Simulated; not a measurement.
# Formation energy and levels of the self-interstitial F_i (4-fold void) in BaSnF6 (R-3)

Charge states of F_i (4-fold void) in BaSnF6 (R-3), set against the band edges. Model: a cell of 64 host atoms with 1 F put in.

Program: an electronic-structure code. Level of theory: place-levels on PBEsol runs: charge-transition levels and formation energies with image-charge correction and potential alignment at the atomic sites. Results are calculated unless marked as measured.

### 1. Starting point

The cell holds 65 atoms: 8 Ba, 8 Sn and 49 F. Cell: a = 9.874 Å, b = 9.874 Å, c = 9.874 Å, α = 97.5°, β = 97.5°, γ = 97.5°. It derives from BaSnF6 (space group R-3). Nearest the centre at fractional (0.370, 0.311, 0.035): F65 at 0.00 Å, F13 at 1.90 Å, F7 at 1.94 Å, F14 at 2.00 Å, F4 at 2.03 Å, Ba49 at 2.22 Å, F40 at 2.27 Å, Sn2 at 2.66 Å.

Coordinates:

```xyz
65
Lattice="7.4210 4.2845 4.9054 -7.4210 4.2845 4.9054 0.0000 -8.5691 4.9054" Properties=species:S:1:pos:R:3 pbc="T T T"
Ba    0.0000    0.0000    0.0000
Sn    0.0000    0.0000    3.6791
F     0.3280   -1.5173    2.4463
F     1.1500    1.0427    2.4463
F     1.4780   -0.4746    4.9118
F    -1.1500   -1.0427    4.9118
F    -0.3280    1.5173    4.9118
F    -1.4780    0.4746    2.4463
Ba    0.0000   -4.2845    2.4527
Sn    0.0000   -4.2845    6.1318
F     0.3280   -5.8018    4.8990
F     1.1500   -3.2418    4.8990
F     1.4780   -4.7591    7.3646
F    -1.1500   -5.3272    7.3646
F    -0.3280   -2.7673    7.3646
F    -1.4780   -3.8100    4.8990
Ba   -3.7105    2.1423    2.4527
Sn   -3.7105    2.1423    6.1318
F    -3.3825    0.6250    4.8990
F    -2.5605    3.1850    4.8990
F    -2.2325    1.6677    7.3646
F    -4.8605    1.0996    7.3646
F    -4.0385    3.6596    7.3646
F    -5.1885    2.6168    4.8990
Ba   -3.7105   -2.1423    4.9054
Sn   -3.7105   -2.1423    8.5845
F    -3.3825   -3.6596    7.3518
F    -2.5605   -1.0996    7.3518
F    -2.2325   -2.6168    9.8173
F    -4.8605   -3.1850    9.8173
F    -4.0385   -0.6250    9.8173
F    -5.1885   -1.6677    7.3518
Ba    3.7105    2.1423    2.4527
Sn    3.7105    2.1423    6.1318
F     4.0385    0.6250    4.8990
F     4.8605    3.1850    4.8990
F     5.1885    1.6677    7.3646
F     2.5605    1.0996    7.3646
F     3.3825    3.6596    7.3646
F     2.2325    2.6168    4.8990
Ba    3.7105   -2.1423    4.9054
Sn    3.7105   -2.1423    8.5845
F     4.0385   -3.6596    7.3518
F     4.8605   -1.0996    7.3518
F     5.1885   -2.6168    9.8173
F     2.5605   -3.1850    9.8173
F     3.3825   -0.6250    9.8173
F     2.2325   -1.6677    7.3518
Ba    0.0000    4.2845    4.9054
Sn    0.0000    4.2845    8.5845
F     0.3280    2.7673    7.3518
F     1.1500    5.3272    7.3518
F     1.4780    3.8100    9.8173
F    -1.1500    3.2418    9.8173
F    -0.3280    5.8018    9.8173
F    -1.4780    4.7591    7.3518
Ba    0.0000    0.0000    7.3582
Sn    0.0000    0.0000   11.0372
F     0.3280   -1.5173    9.8045
F     1.1500    1.0427    9.8045
F     1.4780   -0.4746   12.2700
F    -1.1500   -1.0427   12.2700
F    -0.3280    1.5173   12.2700
F    -1.4780    0.4746    9.8045
F     0.4366    2.6145    3.5086
```

The host's dielectric constants go in as inputs: (2.44, 2.44, 2.55) for the electrons alone, (10.54, 10.54, 10.08) with the ions, from a response run on this crystal (DFPT, PBEsol) at that run's own cell.

The cell's shortest repeat is 9.9 Å.

### 2. The runs of each charge state

Levels follow from differences of total energies between charge states, each relaxed by itself.

Each atom starts 0.05 Å or so off its site in a random direction. Forces are taken at one point at (¼, ¼, ¼). The cell holds 1 electron more than the neutral one, with a uniform background that keeps it neutral on the whole.

The sampling was tested on the host first: at the k-points planned (1x1x1 shifted 0.25 0.25 0.25) its energy lies 0.000 eV an atom from the dense-mesh value, under the bound of 0.02 eV set for this test; that bounds the host's error, not the defect's.

One of the inputs; charge, spin and start change from state to state.

qm1.relax/input.yaml reads:

```yaml
crystal:
  lattice:
    - [3.71051528, 2.14226698, 2.45272063]
    - [-3.71051528, 2.14226698, 2.45272063]
    - [0.0, -4.28453401, 2.45272058]
  atoms:
    - { symbol: Ba, position: [0.0, 0.0, 0.0] }
    - { symbol: Sn, position: [0.5, 0.5, 0.5] }
    - { symbol: F, position: [0.25862019, 0.17021854, 0.56854978] }
    - { symbol: F, position: [0.56854978, 0.25862019, 0.17021854] }
    - { symbol: F, position: [0.82978146, 0.43145022, 0.74137981] }
    - { symbol: F, position: [0.43145022, 0.74137981, 0.82978146] }
    - { symbol: F, position: [0.74137981, 0.82978146, 0.43145022] }
    - { symbol: F, position: [0.17021854, 0.56854978, 0.25862019] }
  supercell: [2, 2, 2]
  defects:
    - { interstitial: { symbol: F, position: [0.369532, 0.310699, 0.035007] } }
total_charge: -1
basis:
  ecutwfc: 420
  xc_grid: 2
hamiltonian:
  xc: pbesol
kpoints:
  mp_grid: { grid: [1, 1, 1], shift: [0.25, 0.25, 0.25] }
scf:
  occupations: { method: fixed }
  max_iter: 60
output:
  forces: true
  charged_corrections:
    epsilon: [2.44, 2.44, 2.55]
    static_epsilon: [10.54, 10.54, 10.08]
relax:
  f_tol: 0.02
  max_steps: 80
  random_displacement: { amplitude: 0.05, seed: 1042 }
checkpoint:
  write: "../qm1.relax.run"
  compress: false
  write_wavefunctions: true
  write_every: 100000
```

Run with:

```bash
$ dft run input.yaml --threads 4 --pin off --max-ram 7536MiB --backend cpu --events-out ev --progress --plain --runs-dir out
```

Defect states can disperse in a cell of this size, so the energy is taken again at a 2×2×2 shifted mesh, on the relaxed structure.

The run of this state that the levels use, under PBEsol:

qm1.point/input.yaml reads:

```yaml
crystal:
  checkpoint: "../qm1.relax.run"
  host: checkpoint
total_charge: -1
basis:
  ecutwfc: 420
  xc_grid: 2
hamiltonian:
  xc: pbesol
kpoints:
  mp_grid: { grid: [2, 2, 2], shift: [0.5, 0.5, 0.5] }
scf:
  occupations: { method: fermi_dirac, width: 0.01 }
  max_iter: 60
output:
  forces: true
  eigenvalues: true
  charged_corrections:
    epsilon: [2.44, 2.44, 2.55]
    static_epsilon: [10.54, 10.54, 10.08]
    defect_position: [0.369532, 0.310699, 0.035007]
  eigenstates: { localisation: true }
  populations: true
  band_densities: [{ bands: [v1, v1] }, { bands: [c1, c1] }]
  write_density: true
  write_potential: true
  volumetric_format: npy
  elf: true
checkpoint:
  read: "../qm1.relax.run"
  write: "../qm1.point.run"
  compress: false
  write_wavefunctions: false
  write_every: 100000
```

Relaxations under PBEsol at one point at (¼, ¼, ¼); times on 4 threads of Arm Neoverse V1, shared host:

```csv
charge,moment (μB),occupations,outcome,steps,largest displacement against the far atoms (Å),time
−1,0,fixed,converged,11,1.12,3.5 min
0,1,fixed,converged,10,0.91,7.6 min
+1,0,fixed,converged,12,0.49,5.6 min
```

Single points under PBEsol at a 2×2×2 shifted mesh; times on 4 threads of Arm Neoverse V1, shared host:

```csv
charge,moment (μB),occupations,outcome,time
−1,0,fermi-dirac,converged,2.5 min
0,1,fermi-dirac,converged,4.6 min
+1,0,fermi-dirac,converged,2.3 min
```

Distances (Å) from F65 to the nearest atoms after relaxation with PBEsol:

```csv
charge,moment (μB),1.,2.,3.,4.,5.,6.
−1,0,Sn 2.01,F 2.35,F 2.39,Ba 2.46,F 2.51,F 2.52
0,1,F 1.95,Sn 2.10,F 2.38,F 2.44,F 2.60,Ba 2.62
+1,0,F 1.67,F 1.73,F 2.37,F 2.43,F 2.44,Ba 2.65
```

### 3. Levels against the band edges, PBEsol

A charged cell interacts with its images and the background, and its potential has another zero than the host's. place-levels removes the first by a point-charge model, screened by the static dielectric constant since the ions have relaxed around the charge, and the second by comparing potentials at atoms far from the defect.

The host is a run of the defect-free crystal in the same cutoffs, grids and k-points, so that basis and sampling errors cancel in part in the differences. The host is run in a cell of 8 atoms on a matching mesh. Its band edges are searched through the zone by a band path, so the gap is smaller than, or equal to, that on the mesh. Chemical potentials are energies per atom of F (F2 molecule), run with the same functional and cutoff.

levels.point.yaml reads:

```yaml
host:
  run: host.point.run
states: [qm1.point.run, q0_M1.point.run, qp1.point.run]
geometry_from:
  qm1.point.run: qm1.relax.run
  q0_M1.point.run: q0_M1.relax.run
  qp1.point.run: qp1.relax.run
  host.point.run: host.relax.run
chemical_potentials:
  F:
    energy: -797.642924
    dataset: <sha256 of the dataset>
epsilon: [2.44, 2.44, 2.55]
static_epsilon: [10.54, 10.54, 10.08]
vertical:
  - { from: qm1.point.run, to: qm1.point_neutral.run }
  - { from: qp1.point.run, to: qp1.point_neutral.run }
```

Run with:

```bash
$ dft place-levels levels.point.yaml -- --threads 4 --pin off --max-ram 7536MiB
```

Numbers of over 12 decimals in the logs are rounded to 6 here.

What it wrote:

```text
[... repeated set-up lines and file paths are left out, and long positions are rounded to six places ...]
(+1/0) 0.031 eV above the valence edge, 5.217 eV under the conduction edge
(0/-1) 1.233 eV above the valence edge, 4.015 eV under the conduction edge
formation energy of charge +1: +1.215 eV with the Fermi level at the valence edge
formation energy of charge 0: +1.247 eV with the Fermi level at the valence edge
formation energy of charge -1: +2.480 eV with the Fermi level at the valence edge
vertical -1 to 0: no energy, since no alignment is typed
  the change from vertical[0].from (qm1.point.run) to vertical[0].to (qm1.point_neutral.run): by its potential at epsilon [2.44, 2.44, 2.55] it stands at 0.266 0.295 0.231, with an rms radius of about 3.1 Å (1.5 2.0 1.9 Å across the planes of the cell's [...]
vertical +1 to 0: no energy, since no alignment is typed
  the change from vertical[1].from (qp1.point.run) to vertical[1].to (qp1.point_neutral.run): by its potential at epsilon [2.44, 2.44, 2.55] it stands at 0.354 0.300 0.040, with an rms radius of about 1.7 Å (0.0 0.6 1.6 Å across the planes of the cell's [...]
  edges by pbesol, gap 5.249 eV; the host is sampled to repeats of 26.05 Å
  the defect's cells are sampled to repeats of 26.05 Å, like sampling
  charge +1: -133783.6645 eV with its correction of +0.292 eV, at epsilon [10.54, 10.54, 10.08], aligned at sites: +0.0902 eV, mean over 24 atomic sites at or beyond 4.94 Å from the defect at [0.3695, 0.3107, 0.0350], with +0.003068 for the charge's moments [...]
  charge 0: +0.000 eV for its dipole among its images, +0.000 omitted
  charge -1: -133775.7975 eV with its correction of +0.117 eV, at epsilon [10.54, 10.54, 10.08], aligned at sites: +0.0846 eV, mean over 24 atomic sites at or beyond 4.94 Å from the defect at [0.3695, 0.3107, 0.0350], with +0.000000 for the charge's moments [...]
  of states[2] (qp1.point.run): its alignment with the host at atomic sites is doubtful: the mean over the far sites moves by +0.1267 eV from their farther parts to their nearer, more than 0.05 eV. [...]
  of states[1] (q0_M1.point.run): its displacements don't fall off away from the defect: farther atoms stand 0.048 Å off the host's places. [...]
  of states[0] (qm1.point.run): it parts from the run at its places by a charge that spreads by about 2 Å along one vector (1.7 Å or more is wide), by its potential at epsilon [2.44, 2.44, 2.55], taken for that of held ions (one typed too small widens it), [...]
  of vertical[0].from (qm1.point.run): its displacements don't fall off away from the defect: farther atoms stand 0.081 Å off the host's places. [...]
  vertical[0].to (qm1.point_neutral.run): levels filled in part (TS 0.006 eV): its energy is of no whole electron's
  of vertical[0].to (qm1.point_neutral.run): its displacements don't fall off away from the defect: farther atoms stand 0.081 Å off the host's places. [...]
  of vertical[1].from (qp1.point.run): its displacements don't fall off away from the defect: farther atoms stand 0.077 Å off the host's places. [...]
  of vertical[1].to (qp1.point_neutral.run): its displacements don't fall off away from the defect: farther atoms stand 0.077 Å off the host's places. [...]
```

It took 0.34 s on 4 threads of Arm Neoverse V1, shared host.

Under PBEsol the gap is 5.25 eV, (+1/0) 0.03, (0/−1) 1.23 eV.

Levels between the charges placed, in eV above the valence top:

```csv
,gap (eV),(+1/0),(0/−1)
PBEsol,5.25,0.03,1.23
```

Corrections by state:

```csv
charge,moment (μB),image terms and alignment (eV),band filling (eV),ε used,"over the lowest of its charge, as the program ranks them, band filling apart (eV)"
+1,0.0,0.292,-,"principal values (10.08, 10.54, 10.54)",0.000
0,1.0,0.000,-,-,0.000
−1,0.0,0.117,-,"principal values (10.08, 10.54, 10.54)",0.000
```

The charged structures listed were also run neutral, and place-levels reads from each pair, by the potential or the spins, how wide the charge is by which they differ; that can be the carrier of either run.

```csv
charge,rms radius (Å),spread where it is widest against the cell (Å),wide from (Å),reading
+1,1.7,1.62,1.68,narrow
−1,3.1,1.98,1.68,wide
```

The neutral runs of these pairs need not share the spin of the lowest neutral state, and very wide values only mean spread over the cell.

From the program's caveats on the states, each cut to its opening words:

- charge +1: its alignment with the host at atomic sites is doubtful: the mean over the far sites moves by +0.1267 eV from their farther parts to their nearer, more than [...]
- charge +1: the far atoms show a dipole or second moment of the defect's charge, for which the correction takes or leaves out 0.135 eV: further moments aren't read, and [...]
- charge +1: its displacements don't fall off away from the defect: farther atoms stand 0.077 Å off the host's places
- charge 0 (1 μB): its displacements don't fall off away from the defect: farther atoms stand 0.048 Å off the host's places
- charge 0 (1 μB): flagged: stability check not made
- charge −1: it parts from the run at its places by a charge that spreads by about 2 Å along one vector (1.7 Å or more is wide), by its potential at epsilon [2.44, 2.44, [...]
- charge −1: its alignment with the host at atomic sites is doubtful: a part of the defect, F at [0.3433, 0.4674, 0.3106], stands 3.01 Å off the defect's place or the [...]
- charge −1: its displacements don't fall off away from the defect: farther atoms stand 0.081 Å off the host's places

Chemical potentials of the elements' reference phases, run alike. Formation energies (elemental references), with the Fermi level at the valence top and at the conduction bottom (gap 5.25 eV):

```csv
charge,at valence top (eV),at conduction bottom (eV),correction included (eV)
+1,1.22,6.46,0.29
0,1.25,1.25,0.00
−1,2.48,-2.77,0.12
```

Fermi level (eV), lowest formation energy (eV) and a bar from the least value:
```
     0.00       1.22 ##############################
     0.48       1.25 ##############################
     0.95       1.25 ##############################
     1.43       1.05 #############################
     1.91       0.57 #########################
     2.38       0.10 #####################
     2.86      -0.39 ##################
     3.34      -0.86 ##############
     3.82      -1.34 ###########
     4.30      -1.82 #######
     4.77      -2.29 ####
     5.25      -2.77
```

### 4. The same at the relaxations' own k-points

The relaxations' own energies give the levels at their sampling, for comparison.

levels.relax_mesh.yaml reads:

```yaml
host:
  run: host.relax.run
states: [qm1.relax.run, q0_M1.relax.run, qp1.relax.run]
chemical_potentials:
  F:
    energy: -797.642924
    dataset: <sha256 of the dataset>
```

Run with:

```bash
$ dft place-levels levels.relax_mesh.yaml -- --threads 4 --pin off --max-ram 7536MiB
```

What it wrote:

```text
(+1/0) 0.031 eV above the valence edge, 5.218 eV under the conduction edge
(0/-1) 1.232 eV above the valence edge, 4.016 eV under the conduction edge
formation energy of charge +1: +1.215 eV with the Fermi level at the valence edge
formation energy of charge 0: +1.246 eV with the Fermi level at the valence edge
formation energy of charge -1: +2.478 eV with the Fermi level at the valence edge
  edges by pbesol, gap 5.248 eV; the host is sampled to repeats of 14.84 Å
[... the lines on each state left out ...]
```

It took 0.12 s on 4 threads.

Levels between neighbouring charges, in eV above the valence top:

```csv
,gap (eV),(+1/0),(0/−1)
"one point at (¼, ¼, ¼)",5.25,0.03,1.23
a 2×2×2 shifted mesh,5.25,0.03,1.23
```

Going from one point at (¼, ¼, ¼) to a 2×2×2 shifted mesh moves the levels that carry no band-filling term by up to 0.00 eV and formation energies against the elements by up to 0.00 eV.

### 5. place-levels, LDA

LDA on the same structure is run to see how far the result rests on the functional, though not on the errors that semilocal functionals share; the sampling changes too, to one point at (¼, ¼, ¼), so differences hold both changes.

qm1.lda/input.yaml, as its differences from qm1.point/input.yaml of step 2:

```diff
@@ -8,5 +8,5 @@
 hamiltonian:
-  xc: pbesol
+  xc: lda
 kpoints:
-  mp_grid: { grid: [2, 2, 2], shift: [0.5, 0.5, 0.5] }
+  mp_grid: { grid: [1, 1, 1], shift: [0.25, 0.25, 0.25] }
 scf:
@@ -27,6 +27,4 @@
   volumetric_format: npy
-  elf: true
 checkpoint:
-  read: "../qm1.relax.run"
-  write: "../qm1.point.run"
+  write: "../qm1.lda.run"
   compress: false
```

It took 36 s on 4 threads; peak memory 1.8 GiB.

levels.lda.yaml reads:

```yaml
host:
  run: host.lda.run
states: [qm1.lda.run, q0_M1.lda.run, qp1.lda.run]
geometry_from:
  qm1.lda.run: qm1.relax.run
  q0_M1.lda.run: q0_M1.relax.run
  qp1.lda.run: qp1.relax.run
  host.lda.run: host.relax.run
chemical_potentials:
  F:
    energy: -790.693682
    dataset: <sha256 of the dataset>
```

Run with:

```bash
$ dft place-levels levels.lda.yaml -- --threads 4 --pin off --max-ram 7536MiB
```

What it wrote:

```text
(+1/0) 0.158 eV above the valence edge, 4.949 eV under the conduction edge
(0/-1) 1.159 eV above the valence edge, 3.948 eV under the conduction edge
formation energy of charge +1: +0.673 eV with the Fermi level at the valence edge
formation energy of charge 0: +0.831 eV with the Fermi level at the valence edge
formation energy of charge -1: +1.990 eV with the Fermi level at the valence edge
  edges by lda, gap 5.107 eV; the host is sampled to repeats of 14.84 Å
[... the lines on each state left out ...]
```

Elapsed: 0.2 s, on 4 threads.

Under LDA the gap is 5.11 eV, (+1/0) 0.16, (0/−1) 1.16 eV.

### 6. Another choice

The levels are placed again with one choice changed, to see how much they rest on it.

levels.try0.yaml is levels.point.yaml with these lines changed:

```diff
-epsilon: [2.44, 2.44, 2.55]
-static_epsilon: [10.54, 10.54, 10.08]
+epsilon: 500.0
+static_epsilon: 500.0
```

Run with:

```bash
$ dft place-levels levels.try0.yaml -- --threads 4 --pin off --max-ram 7536MiB
```

What it wrote:

```text
(+1/0) 0.152 eV above the valence edge, 5.097 eV under the conduction edge
(0/-1) 1.112 eV above the valence edge, 4.137 eV under the conduction edge
formation energy of charge +1: +1.094 eV with the Fermi level at the valence edge
formation energy of charge 0: +1.247 eV with the Fermi level at the valence edge
formation energy of charge -1: +2.359 eV with the Fermi level at the valence edge
vertical -1 to 0: no energy, since no alignment is typed
vertical +1 to 0: no energy, since no alignment is typed
  edges by pbesol, gap 5.249 eV; the host is sampled to repeats of 26.05 Å
[... the lines on each state left out ...]
```

Wall time 0.33 s (4 threads of Arm Neoverse V1, shared host).

The change: a very large dielectric constant, which removes the point-charge term and changes the alignment.

Levels in eV above the valence top; the changed ones are not the defect's:

```csv
,gap (eV),(+1/0),(0/−1)
changed,5.25,0.15,1.11
as set up,5.25,0.03,1.23
```

The largest shift is 0.12 eV.

### 7. Side by side

Levels between neighbouring charges, in eV above each run's own valence top:

```csv
,gap (eV),(+1/0),(0/−1),CPU time a state at this stage (restarts are quicker than cold starts)
"PBEsol, 2×2×2 shifted mesh",5.25,0.03,1.23,12 min
"LDA on PBEsol structures, (¼, ¼, ¼)",5.11,0.16,1.16,3.8 min
```

### 8. Results

* gap of the host: 5.25 eV (PBEsol)
* level (plus 1/0): 0.03 eV above the valence top
* level (0/minus 1): 1.23 eV above the valence top
* lowest of the charges placed, just above the valence top (0.02 eV): +1
* lowest of the charges placed, just below the conduction bottom (0.02 eV): −1
* lowest formation energy at mid-gap of the charges run, elemental references: -0.14 eV

In words: Of the charges placed (−1, 0 and +1), the lowest changes at 0.03 eV (+1/0) and 1.23 eV (0/−1) above the valence top, in a gap of 5.25 eV. (+1/0) lies nearer to a band edge than the share of the finite-size correction in it (0.29 eV), and that correction holds for a localised charge alone. (+1/0) lies 0.03 eV from a band edge, less than the doubt on such levels. Charges above +1 and below −1 were not placed, so these runs say nothing of levels that involve them. States placed: +1 at 0 μB; 0 at 1 μB; −1 at 0 μB. Other spin states or structures, where not listed, weren't placed. At charge 0 the atom put in ends up to 0.9 Å from its starting place, so the name tells the start alone and the levels can join different sites. Going from one point at (¼, ¼, ¼) to a 2×2×2 shifted mesh moves the levels that carry no band-filling term by up to 0.00 eV and formation energies against the elements by up to 0.00 eV. The program doubts the alignment of potentials for at least one state, a sign that the cell is small. Keep in mind: PBEsol makes the gap too small and tends to spread out bound carriers; where a gas molecule sets a chemical potential or the host's formation energy, its binding is uncorrected; spin–orbit coupling, which can matter with heavy atoms, is left out.

[Logs are printed without paths, hosts, clocks, repeated set-up lines and the standing remarks that a program may print on its own settings, such as how far it seeks lower states.]

[Hosts, paths, dates, database ids (printed as entryN), source tags and the programs' standing remarks are cut or masked in the printed files.]

[Where a table of states has a column of steps, it counts the stored structures, which are thinned; the runs took as many ionic steps or more.]

[A defect's name tells the site on which it was built; relaxed atoms can leave that site.]

[For some hosts the program warned that the k-mesh of the response run may be too coarse for force constants and the static dielectric constant; such warnings are not shown here.]
